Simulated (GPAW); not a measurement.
**Energy-loss spectra of CuI (Marshite) at finite momentum**

What would EELS show for CuI (Marshite) at finite q? The cell comes from an older database entry, whose edges can differ from later determinations, mostly by under a per cent.

Method: DFT, PBE, plane-wave PAW (GPAW data sets), scalar-relativistic, RPA, finite momentum transfer, in GPAW 26.7.0.

Most raw output is cut from this account.

The database entry behind the starting cell differs from later determinations by our own check (about 0.15 % long (mineral sample)), so it need not match the best structure at ambient conditions.

## (1) The structure

The structure is cubic, space group F-43m (No. 216). Conventional cell: a = 6.063 Å, b = 6.063 Å, c = 6.063 Å, α = 90.00°, β = 90.00°, γ = 90.00°. I has 4 Cu at 2.63 Å nearest. Nearest to Cu lie 4 I at 2.63 Å. Farther neighbours and most contacts between anions are not listed.

Coordinates:

```cif
data_structure
_symmetry_space_group_name_H-M 'F-43m'
_symmetry_Int_Tables_number 216
_cell_length_a 6.0630
_cell_length_b 6.0630
_cell_length_c 6.0630
_cell_angle_alpha 90.000
_cell_angle_beta 90.000
_cell_angle_gamma 90.000
_cell_volume 222.88
loop_
_atom_site_label
_atom_site_type_symbol
_atom_site_symmetry_multiplicity
_atom_site_Wyckoff_symbol
_atom_site_fract_x
_atom_site_fract_y
_atom_site_fract_z
_atom_site_occupancy
I1 I 4 a 0.00000 0.00000 0.00000 1
Cu1 Cu 4 c 0.25000 0.25000 0.25000 1
```

## (2) Ground state

The self-consistent density comes first; it also tells whether there is a gap, which decides the occupations and the need for a Drude term.

This step: DFT, PBE, plane-wave PAW (GPAW data sets), scalar-relativistic, ground state (GPAW 26.7.0).

Contents of gs.py:

```python
from ase import Atoms
from ase.dft.bandgap import bandgap
from gpaw import GPAW, PW, FermiDirac

atoms = Atoms(['I', 'Cu'],
              cell=[[0.000000000000, 3.031500000000, 3.031500000000],
                    [3.031500000000, 0.000000000000, 3.031500000000],
                    [3.031500000000, 3.031500000000, 0.000000000000]],
              scaled_positions=[[0.000000000000, 0.000000000000, 0.000000000000],
                                [0.750000000000, 0.750000000000, 0.750000000000]],
              pbc=[True, True, True])
atoms.calc = GPAW(mode=PW(500), xc='PBE', kpts={'size': (6, 6, 6), 'gamma': True},
                  occupations=FermiDirac(0.05), maxiter=150, txt='gs.txt')
print('energy (eV)', atoms.get_potential_energy())
print('Fermi level (eV)', atoms.calc.get_fermi_level())
print('valence electrons', atoms.calc.get_number_of_electrons())
print('gap (eV)', bandgap(atoms.calc, output=None)[0])
print('direct gap (eV)', bandgap(atoms.calc, direct=True, output=None)[0])
atoms.calc.write('gs.gpw')
```

Started as:

```sh
$ OMP_NUM_THREADS=1 python gs.py
```

Wall time 7.3 s (1 thread of Arm Neoverse V1, shared host); peak memory 0.14 GiB.

Numbers from this step:

```
energy                 : -5.441 eV
Fermi energy           : 5.073 eV
gap on the k-mesh      : 1.137 eV
direct gap on the mesh : 1.137 eV
electrons              : 18
```

There is a gap, 1.14 eV on this mesh (points off the mesh can give less).

## (3) Bands for the response

The response needs many more empty bands than the density does.

This step: DFT, PBE, plane-wave PAW (GPAW data sets), scalar-relativistic, bands at fixed density (GPAW 26.7.0).

Contents of nscf.py:

```python
from ase.dft.bandgap import bandgap
from gpaw import GPAW, FermiDirac

calc = GPAW('gs.gpw').fixed_density(kpts={'size': (10, 10, 10), 'gamma': True}, nbands=43, convergence={'bands': 37},
                                    occupations=FermiDirac(0.001), txt='nscf.txt')
print('gap (eV)', bandgap(calc, output=None)[0])
print('direct gap (eV)', bandgap(calc, direct=True, output=None)[0])
print('top band over the Fermi level (eV)', min(calc.get_eigenvalues(kpt=k)[36] for k in range(len(calc.get_ibz_k_points()))) - calc.get_fermi_level())
calc.write('full.gpw', mode='all')
```

Started as:

```sh
$ OMP_NUM_THREADS=1 python nscf.py
```

It took 89 s on 1 thread; peak memory 0.21 GiB.

## (4) Loss at finite momentum

The inverse dielectric function at finite momentum is what electrons and inelastic X-rays measure.

This step: DFT, PBE, plane-wave PAW (GPAW data sets), scalar-relativistic, RPA, finite momentum transfer (GPAW 26.7.0).

Contents of eels.py:

```python
import numpy as np
from gpaw.response.df import DielectricFunction

df = DielectricFunction('full.gpw', frequencies={'type': 'nonlinear', 'domega0': 0.03, 'omega2': 8},
                        ecut=60,
                        eta=0.2,
                        nbands=37,
                        txt='df.txt')
for i, q_c in enumerate([[0.1000000000, 0.0000000000, 0.0000000000], [0.2000000000, 0.0000000000, 0.0000000000], [0.5000000000, 0.0000000000, 0.0000000000]]):
    df.get_eels_spectrum(xc='RPA', q_c=np.array(q_c), filename=f'eels_{i}.csv')
```

Started as:

```sh
$ OMP_NUM_THREADS=1 python eels.py
```

Elapsed: 46 s, on 1 thread; peak memory 0.31 GiB.

Numbers from this step:

```
centre of weight of the strongest loss peak in the window : 17.60 eV
```

The loss function −Im 1/ε(q,E) has structure finer than the step of the table below, so its rows give means over 1 eV, whole bins alone (the curve runs from 0 to 29.5 eV). Peaks (eV: height): q = 0.18 Å⁻¹ 16.2: 1.42, 18.3: 1.53; q = 0.36 Å⁻¹ 18.3: 1.45; q = 0.90 Å⁻¹ 21.8: 1.15.

The momentum lies along (-0.58, 0.58, 0.58); shown as far as the bands summed reach, 29 eV; sum at mesh points, not converged in k. Table of loss function −Im 1/ε(q,E) by energy loss; means over each step:

```tsv
energy loss (eV)	q = 0.18 Å⁻¹	q = 0.36 Å⁻¹	q = 0.90 Å⁻¹
1	0.00470	0.00274	0.00142
2	0.0233	0.0118	0.00375
3	0.0548	0.0375	0.0109
4	0.0793	0.0762	0.0350
5	0.136	0.115	0.0719
6	0.125	0.113	0.0803
7	0.142	0.148	0.112
8	0.269	0.248	0.168
9	0.330	0.315	0.209
10	0.347	0.337	0.262
11	0.519	0.483	0.321
12	0.728	0.657	0.408
13	0.900	0.816	0.478
14	1.14	1.08	0.645
15	1.24	1.17	0.633
16	1.36	1.19	0.592
17	1.28	1.21	0.779
18	1.39	1.36	0.931
19	1.44	1.41	1.08
20	1.17	1.19	1.03
21	1.03	1.07	1.04
22	0.976	1.01	1.10
23	0.833	0.865	0.968
24	0.784	0.800	0.929
25	0.723	0.728	0.878
26	0.627	0.643	0.794
27	0.579	0.595	0.754
28	0.502	0.505	0.631
```

## (5) Summary of results

```yaml
centre_of_weight_of_the_strongest_loss_peak_in_the_window: 17.6 eV
```

**Reading.** At q = 0.18 Å⁻¹ the loss function has distinct maxima near 14.5 eV, 16.2 eV and 18.3 eV. Heights and fine structure depend on the k-mesh and the broadening typed. Spin-orbit coupling is left out although heavy atoms are present. The window ends at 29 eV, and stronger loss can lie above it. Excitons are missing, and the PBE gap sets the onset of loss too low as a rule.

[Machine, clock and banner lines and Python warnings are left out of the logs.]

[Logs are printed without paths, hosts, clocks, repeated set-up lines and the standing remarks that a program may print on its own settings, such as how far it seeks lower states.]

[Hosts, paths, dates, database ids (printed as entryN), source tags and the programs' standing remarks are cut or masked in the printed files.]
